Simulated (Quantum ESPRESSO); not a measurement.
# Angle-resolved view of the (001) face of NaBi (slab Na3Bi2), part 5 of 7

Wanted: the bands by layer, the work function or ionisation potential, and valence spectra of the (001) face of NaBi (slab Na3Bi2). Spin–orbit coupling is left out of the bands unless a step names it.

Quantum ESPRESSO 7.5; DFT, LDA, plane waves, JTH PAW datasets, scalar-relativistic.

So far. Step 2 (The crystal that the slab is cut from: self-consistent …): The run ends at a pressure of -2.38 GPa. Step 4 (Projected DOS and spectra): At the Fermi level the DOS is 0.67 states/eV a cell, and on the broadened curves Bi 6p holds 87 % of the total there.

### Step 6. Self-consistent run

The self-consistent run comes first.

File scf.in:

```
&control
  calculation = 'scf'
  prefix = 'pes'
  outdir = './tmp'
  pseudo_dir = './pp'
  tprnfor = .true.
/
&system
  ibrav = 0
  nat = 5
  ntyp = 2
  ecutwfc = 45.0
  ecutrho = 360.0
  occupations = 'smearing'
  nbnd = 38
  smearing = 'fd'
  degauss = 0.00367
/
&electrons
  conv_thr = 3e-08
  mixing_beta = 0.3
  electron_maxstep = 120
  mixing_mode = 'local-TF'
/
ATOMIC_SPECIES
Na 22.9898 Na.LDA_PW-JTH.UPF
Bi 208.9804 Bi.LDA_PW-JTH.UPF
CELL_PARAMETERS angstrom
 3.405203480 0.000000000 0.000000000
 0.000000000 3.405203480 0.000000000
 0.000000000 0.000000000 25.734277040
ATOMIC_POSITIONS crystal
Na 0.500000000 0.500000000 0.673840870
Bi 1.000000000 1.000000000 0.590668690
Na 0.500000000 0.500000000 0.500000000
Bi 1.000000000 1.000000000 0.409331310
Na 0.500000000 0.500000000 0.326159130
K_POINTS automatic
12 12 1 0 0 0
```

On the command line:

```
> OMP_NUM_THREADS=1 mpirun -n 4 pw.x -nk 4 -in scf.in > scf.out
```

Output:

```text
[banner, memory and clock lines left out]
Program PWSCF v.7.5 starts

          URL

     file Na.LDA_PW-JTH.UPF: wavefunction(s)  2S 3S 2P 3P renormalized
     file Bi.LDA_PW-JTH.UPF: wavefunction(s)  6S 0S 6P 0P 5D 0D renormalized
     Message from routine setup:
     using ibrav=0 with symmetry is DISCOURAGED, use correct ibrav instead

     G-vector sticks info

     bravais-lattice index     =            0
     lattice parameter (alat)  =       6.4349  a.u.
     unit-cell volume          =    2013.6997 (a.u.)^3
     number of atoms/cell      =            5
     number of atomic types    =            2
     number of electrons       =        57.00
     number of Kohn-Sham states=           38
     kinetic-energy cutoff     =      45.0000  Ry
     charge density cutoff     =     360.0000  Ry
     scf convergence threshold =      3.0E-08
     mixing beta               =       0.3000
     number of iterations used =            8  local-TF  mixing
     Exchange-correlation= SLA PW NOGX NOGC
                           (   1   4   0   0   0   0   0)

     celldm(1)=   6.434902  celldm(2)=   0.000000  celldm(3)=   0.000000
     celldm(4)=   0.000000  celldm(5)=   0.000000  celldm(6)=   0.000000

     crystal axes: (cart. coord. in units of alat)
               a(1) = (   1.000000   0.000000   0.000000 )
               a(2) = (   0.000000   1.000000   0.000000 )
               a(3) = (   0.000000   0.000000   7.557339 )

     reciprocal axes: (cart. coord. in units 2 pi/alat)
               b(1) = (  1.000000  0.000000  0.000000 )
               b(2) = (  0.000000  1.000000  0.000000 )
               b(3) = (  0.000000  0.000000  0.132322 )

     PseudoPot. # 1 for Na read from file:
     ./pp/Na.LDA_PW-JTH.UPF
     Pseudo is Projector augmented-wave + core cor, Zval =  9.0
     Generated using ATOMPAW code
     Shape of augmentation charge: SINC**2
     Using radial grid of  969 points,  4 beta functions with:
                l(1) =   0
                l(2) =   0
                l(3) =   1
                l(4) =   1
     Q(r) pseudized with 0 coefficients

     PseudoPot. # 2 for Bi read from file:
     ./pp/Bi.LDA_PW-JTH.UPF
     Pseudo is Projector augmented-wave + core cor, Zval = 15.0
     Generated using ATOMPAW code
     Shape of augmentation charge: BESSEL
     Using radial grid of 1131 points,  6 beta functions with:
                l(1) =   0
                l(2) =   0
                l(3) =   1
                l(4) =   1
                l(5) =   2
                l(6) =   2
     Q(r) pseudized with 0 coefficients

     atomic species   valence    mass     pseudopotential
     Na                9.00    22.98980     Na( 1.00)
     Bi               15.00   208.98040     Bi( 1.00)

     16 Sym. Ops., with inversion, found

   Cartesian axes

     site n.     atom                  positions (alat units)
         1        Na     tau(   1) = (   0.5000000   0.5000000   5.0924439  )
         2        Bi     tau(   2) = (   1.0000000   1.0000000   4.4638835  )
         3        Na     tau(   3) = (   0.5000000   0.5000000   3.7786695  )
         4        Bi     tau(   4) = (   1.0000000   1.0000000   3.0934555  )
         5        Na     tau(   5) = (   0.5000000   0.5000000   2.4648951  )

     number of k points=    28  Fermi-Dirac smearing, width (Ry)=  0.0037
                       cart. coord. in units 2pi/alat
        k(    1) = (   0.0000000   0.0000000   0.0000000), wk =   0.0138889
        k(    2) = (   0.0000000   0.0833333   0.0000000), wk =   0.0555556
        k(    3) = (   0.0000000   0.1666667   0.0000000), wk =   0.0555556
        k(    4) = (   0.0000000   0.2500000   0.0000000), wk =   0.0555556
        k(    5) = (   0.0000000   0.3333333   0.0000000), wk =   0.0555556
        k(    6) = (   0.0000000   0.4166667   0.0000000), wk =   0.0555556
        k(    7) = (   0.0000000  -0.5000000   0.0000000), wk =   0.0277778
        k(    8) = (   0.0833333   0.0833333   0.0000000), wk =   0.0555556
        k(    9) = (   0.0833333   0.1666667   0.0000000), wk =   0.1111111
        k(   10) = (   0.0833333   0.2500000   0.0000000), wk =   0.1111111
        k(   11) = (   0.0833333   0.3333333   0.0000000), wk =   0.1111111
        k(   12) = (   0.0833333   0.4166667   0.0000000), wk =   0.1111111
        k(   13) = (   0.0833333  -0.5000000   0.0000000), wk =   0.0555556
        k(   14) = (   0.1666667   0.1666667   0.0000000), wk =   0.0555556
        k(   15) = (   0.1666667   0.2500000   0.0000000), wk =   0.1111111
        k(   16) = (   0.1666667   0.3333333   0.0000000), wk =   0.1111111
[...]
k(   21) = (   0.2500000   0.4166667   0.0000000), wk =   0.1111111
        k(   22) = (   0.2500000  -0.5000000   0.0000000), wk =   0.0555556
        k(   23) = (   0.3333333   0.3333333   0.0000000), wk =   0.0555556
        k(   24) = (   0.3333333   0.4166667   0.0000000), wk =   0.1111111
        k(   25) = (   0.3333333  -0.5000000   0.0000000), wk =   0.0555556
        k(   26) = (   0.4166667   0.4166667   0.0000000), wk =   0.0555556
        k(   27) = (   0.4166667  -0.5000000   0.0000000), wk =   0.0555556
        k(   28) = (  -0.5000000  -0.5000000   0.0000000), wk =   0.0138889

     Dense  grid:   232509 G-vectors     FFT dimensions: (  40,  40, 300)

     Smooth grid:    82303 G-vectors     FFT dimensions: (  27,  27, 216)

     Initial potential from superposition of free atoms

     starting charge      56.9820, renormalised to      57.0000

     negative rho (up, down):  2.506E-04 0.000E+00
     Starting wfcs are   60 randomized atomic wfcs
     Checking if some PAW data can be deallocated...

     per-process dynamical memory:   171.5 Mb

     Self-consistent Calculation

     iteration #  1     ecut=    45.00 Ry     beta= 0.30
     Davidson diagonalization with overlap
     ethr =  1.00E-02,  avg # of iterations =  8.0

     Threshold (ethr) on eigenvalues was too large:
     Diagonalizing with lowered threshold

     Davidson diagonalization with overlap
     ethr =  7.79E-04,  avg # of iterations =  2.0

     negative rho (up, down):  1.411E-06 0.000E+00

     total energy              =   -2090.55765289 Ry
     estimated scf accuracy    <       0.43932855 Ry

     iteration #  2     ecut=    45.00 Ry     beta= 0.30
     Davidson diagonalization with overlap
     ethr =  7.71E-04,  avg # of iterations =  1.6

     negative rho (up, down):  6.260E-08 0.000E+00

     total energy              =   -2090.46613266 Ry
     estimated scf accuracy    <       0.34549134 Ry

     iteration #  3     ecut=    45.00 Ry     beta= 0.30
[...]
negative rho (up, down):  1.061E-04 0.000E+00

     total energy              =   -2090.50505248 Ry
     estimated scf accuracy    <       0.00000032 Ry

     iteration # 17     ecut=    45.00 Ry     beta= 0.30
     Davidson diagonalization with overlap
     ethr =  5.58E-10,  avg # of iterations =  5.8

     negative rho (up, down):  1.110E-04 0.000E+00

     total energy              =   -2090.50505267 Ry
     estimated scf accuracy    <       0.00000013 Ry

     iteration # 18     ecut=    45.00 Ry     beta= 0.30
     Davidson diagonalization with overlap
     ethr =  2.31E-10,  avg # of iterations =  2.1

     negative rho (up, down):  1.202E-04 0.000E+00

     total energy              =   -2090.50505268 Ry
     estimated scf accuracy    <       0.00000003 Ry

     iteration # 19     ecut=    45.00 Ry     beta= 0.30
     Davidson diagonalization with overlap
     ethr =  5.53E-11,  avg # of iterations =  2.7

     negative rho (up, down):  1.332E-04 0.000E+00

     End of self-consistent calculation

          k = 0.0000 0.0000 0.0000 ( 10279 PWs)   bands (ev):

   -50.8588 -50.8588 -50.3046 -23.3775 -23.3772 -23.3318 -23.3318 -23.3316
   -23.3316 -22.8087 -22.7908 -22.7908 -20.9363 -20.9362 -20.7380 -20.7351
   -20.7350 -20.7348 -20.6876 -20.6876 -20.6873 -20.6873 -10.4567 -10.3370
    -2.4740  -1.5232   0.7926   1.4374   3.4869   4.1757   4.3780   4.3780
     4.4689   4.4901   4.4901   5.7481   5.9431   7.7393

          k = 0.0000 0.0833 0.0000 ( 10235 PWs)   bands (ev):

   -50.8586 -50.8586 -50.3044 -23.3769 -23.3768 -23.3351 -23.3351 -23.3313
   -23.3313 -22.8082 -22.7943 -22.7904 -20.9272 -20.9271 -20.7387 -20.7387
   -20.7338 -20.7306 -20.6918 -20.6917 -20.6873 -20.6871 -10.3828 -10.2649
    -2.3830  -1.4356   0.8711   1.5186   3.2557   3.4921   3.6950   4.2787
     4.4614   4.5744   4.5753   5.8458   6.0472   7.9464

          k = 0.0000 0.1667 0.0000 ( 10236 PWs)   bands (ev):

   -50.8581 -50.8581 -50.3039 -23.3759 -23.3758 -23.3445 -23.3445 -23.3305
   -23.3304 -22.8071 -22.8039 -22.7895 -20.9038 -20.9037 -20.7489 -20.7488
   -20.7206 -20.7176 -20.7037 -20.7030 -20.6864 -20.6864 -10.1665 -10.0540
    -2.1155  -1.1793   1.0151   1.6460   1.7437   1.9233   3.8858   4.5389
     4.7012   4.8206   4.8333   6.0765   6.3125   7.5032

          k = 0.0000 0.2500 0.0000 ( 10244 PWs)   bands (ev):

   -50.8575 -50.8575 -50.3033 -23.3745 -23.3745 -23.3575 -23.3574 -23.3293
   -23.3292 -22.8172 -22.8057 -22.7883 -20.8766 -20.8764 -20.7627 -20.7625
   -20.7201 -20.7183 -20.6979 -20.6950 -20.6854 -20.6852  -9.8290  -9.7252
    -1.6915  -0.7858  -0.1130   0.1522   1.6632   2.1900   4.2988   4.9691
     5.0642   5.1921   5.2170   5.8894   6.7142   6.7228

          k = 0.0000 0.3333 0.0000 ( 10256 PWs)   bands (ev):

[...]
5.4262   5.4835   5.6219   5.6282   5.9377   6.6249

          k = 0.0000 0.4167 0.0000 ( 10254 PWs)   bands (ev):

[...]
5.2445   5.8434   5.8502   5.9915   6.0829   6.6993

          k = 0.0000-0.5000 0.0000 ( 10306 PWs)   bands (ev):

[...]
4.5854   5.9632   5.9910   6.1433   6.4284   7.0126

          k = 0.0833 0.0833 0.0000 ( 10247 PWs)   bands (ev):

[...]
3.8263   4.3766   4.6768   5.9414   6.1473   8.0698

          k = 0.0833 0.1667 0.0000 ( 10237 PWs)   bands (ev):

[...]
4.0593   4.6376   4.9362   6.1726   6.4114   7.5660

          k = 0.0833 0.2500 0.0000 ( 10246 PWs)   bands (ev):

[...]
4.4747   5.0670   5.3205   5.9723   6.8013   6.8628

          k = 0.0833 0.3333 0.0000 ( 10240 PWs)   bands (ev):

[...]
4.6460   5.1380   5.5117   5.7339   6.0388   6.7115

          k = 0.0833 0.4167 0.0000 ( 10261 PWs)   bands (ev):

[...]
4.8613   5.0762   5.3819   5.9555   6.1756   6.8011

          k = 0.0833-0.5000 0.0000 ( 10270 PWs)   bands (ev):

[...]
4.6689   5.0799   5.2413   6.0406   6.5708   7.0985

          k = 0.1667 0.1667 0.0000 ( 10252 PWs)   bands (ev):

[...]
4.2724   4.8990   5.1959   6.4112   6.6748   7.5489

          k = 0.1667 0.2500 0.0000 ( 10254 PWs)   bands (ev):

[...]
4.6883   5.3294   5.5808   6.2150   6.9917   7.0807

          k = 0.1667 0.3333 0.0000 ( 10267 PWs)   bands (ev):

[...]
4.7887   5.3805   5.7595   5.9808   6.2960   6.9413

          k = 0.1667 0.4167 0.0000 ( 10289 PWs)   bands (ev):

[...]
k = 0.1667-0.5000 0.0000 ( 10264 PWs)   bands (ev):

[...]
k = 0.2500 0.2500 0.0000 ( 10292 PWs)   bands (ev):

[...]
k = 0.2500 0.3333 0.0000 ( 10290 PWs)   bands (ev):

[...]
k = 0.2500 0.4167 0.0000 ( 10288 PWs)   bands (ev):

[...]
4.3779   5.2947   5.9839   6.5818   6.8172   6.8852

          k = 0.2500-0.5000 0.0000 ( 10292 PWs)   bands (ev):

[...]
4.5286   5.0323   5.3044   6.5409   6.6216   6.8199

          k = 0.3333 0.3333 0.0000 ( 10270 PWs)   bands (ev):

[...]
5.6316   5.7790   6.3543   6.4194   6.5501   6.7384

          k = 0.3333 0.4167 0.0000 ( 10295 PWs)   bands (ev):

[...]
4.8961   5.5755   5.7507   5.9106   6.2479   6.6091

          k = 0.3333-0.5000 0.0000 ( 10310 PWs)   bands (ev):

[...]
5.0733   5.1949   5.5199   5.5776   5.9529   6.5751

          k = 0.4167 0.4167 0.0000 ( 10312 PWs)   bands (ev):

[...]
4.9420   5.2203   5.3396   5.6412   5.9569   7.0303

          k = 0.4167-0.5000 0.0000 ( 10296 PWs)   bands (ev):

   -50.8540 -50.8539 -50.2997 -23.3773 -23.3773 -23.3736 -23.3735 -23.3664
   -23.3664 -22.8372 -22.8334 -22.7968 -20.8541 -20.8520 -20.7442 -20.7435
   -20.7398 -20.7389 -20.6538 -20.6537 -20.6301 -20.6269  -7.5585  -7.4783
    -1.2540  -1.1069  -0.7175  -0.5795   1.2934   2.2010   4.3499   4.6714
     4.8534   5.4289   5.4352   5.8361   6.0905   6.5401

          k =-0.5000-0.5000 0.0000 ( 10316 PWs)   bands (ev):

   -50.8538 -50.8538 -50.2995 -23.3770 -23.3770 -23.3768 -23.3768 -23.3663
   -23.3661 -22.8368 -22.8368 -22.7964 -20.8587 -20.8564 -20.7439 -20.7439
   -20.7428 -20.7428 -20.6420 -20.6420 -20.6281 -20.6247  -7.4099  -7.3292
    -1.0805  -1.0805  -0.9456  -0.9456   1.5063   2.4142   4.0219   4.3633
     5.1937   5.1937   5.8026   5.8026   6.7743   6.9874

     the Fermi energy is     1.6914 ev

!    total energy              =   -2090.50505268 Ry
     total all-electron energy =     -2090.505053 Ry
     estimated scf accuracy    <          6.3E-09 Ry
     smearing contrib. (-TS)   =      -0.00182466 Ry
     internal energy E=F+TS    =   -2090.50322802 Ry

     The total energy is F=E-TS. E is the sum of the following terms:
     one-electron contribution =   -3087.38535130 Ry
     hartree contribution      =    1545.49843264 Ry
     xc contribution           =     -74.17905667 Ry
     ewald contribution        =    1051.29331216 Ry
     one-center paw contrib.   =   -1525.73056486 Ry

     convergence has been achieved in  19 iterations

     negative rho (up, down):  1.332E-04 0.000E+00

     Forces acting on atoms (cartesian axes, Ry/au):

     atom    1 type  1   force =     0.00000000    0.00000000    0.00005346
     atom    2 type  2   force =     0.00000000    0.00000000    0.00096837
     atom    3 type  1   force =     0.00000000    0.00000000    0.00000000
     atom    4 type  2   force =     0.00000000    0.00000000   -0.00096837
     atom    5 type  1   force =     0.00000000    0.00000000   -0.00005346

     Total force =     0.001372     Total SCF correction =     0.000447
     SCF correction compared to forces is large: reduce conv_thr to get better values

     XML data file, charge density, pseudopotentials, collected wavefunctions

                                        0.00s GPU  (     794 calls)
```

Run time: 82 s. Hardware: 4 MPI ranks of Intel Xeon Platinum 8488C (Sapphire Rapids), shared host.

This step gave:

| Item | Value |
| --- | --- |
| free energy | -28442.7702 eV |
| Fermi energy | 1.691 eV |

### Step 7. Planar potential and vacuum level

pp.x writes the bare plus Hartree potential and average.x takes its planar mean, whose flat part in the vacuum is the vacuum level.

File pp.in:

```
&inputpp
  prefix = 'pes'
  outdir = './tmp'
  filplot = 'v.dat'
  plot_num = 11
/
```

File average.in:

```
1
v.dat
1.0
400
3
3.779
```

On the command line:

```
> OMP_NUM_THREADS=1 pp.x -in pp.in > pp.out
> OMP_NUM_THREADS=1 average.x < average.in > average.out
```

Output:

```text
[banner, memory and clock lines left out]
Program POST-PROC v.7.5 starts

          URL

     ./tmp/pes.save/
     file Na.LDA_PW-JTH.UPF: wavefunction(s)  2S 3S 2P 3P renormalized
     file Bi.LDA_PW-JTH.UPF: wavefunction(s)  6S 0S 6P 0P 5D 0D renormalized

     IMPORTANT: XC functional enforced from input :
     Exchange-correlation= PW
                           (   1   4   0   0   0   0   0)
     Any further DFT definition will be discarded
     Please, verify this is what you really want

     G-vector sticks info

     negative rho (up, down):  1.332E-04 0.000E+00

     Calling punch_plot, plot_num =  11
     Writing data to file  v.dat
     Message from routine chdens:
     namelist plot not found or invalid, exiting
```

Elapsed: 4.3 s, on 1 MPI rank.

This step gave:

```
work function, upper face : 2.892 eV
work function, lower face : 2.892 eV
```

The planar mean, electrostatic potential oscillates, so the rows of the table below give means over windows of 2.64 Å about each position, cut where the curve ends. Its maxima inside the range that stand out by 2 % of the span (Å: eV): 9.3: 0.00927, 11.9: 0.762, 13.8: 0.762, 16.5: 0.00927. Its minima: 8.2: -1.24, 10.6: -16.1, 12.9: -0.740, 15.2: -16.1, 17.6: -1.24.

From the Fermi level. Planar mean, electrostatic potential against z; means over each step:

```csv
z (Å),"planar mean, electrostatic potential (eV)"
1.32,2.89
3.96,2.87
6.60,1.68
9.24,-4.23
11.88,-3.49
14.52,-6.56
17.16,-1.01
19.80,2.41
22.44,2.89
25.08,2.89
```

(Continued in part 6 of 7.)

[Logs are printed without paths, hosts, clocks, repeated set-up lines and the standing remarks that a program may print on its own settings, such as how far it seeks lower states.]

[Hosts, paths, dates, database ids (printed as entryN), source tags and the programs' standing remarks are cut or masked in the printed files.]

[Maps of the electrostatic potential energy from the unnamed code leave out the sawtooth potential of an applied field or a dipole correction, so their vacuum need not be flat; work functions include it.]
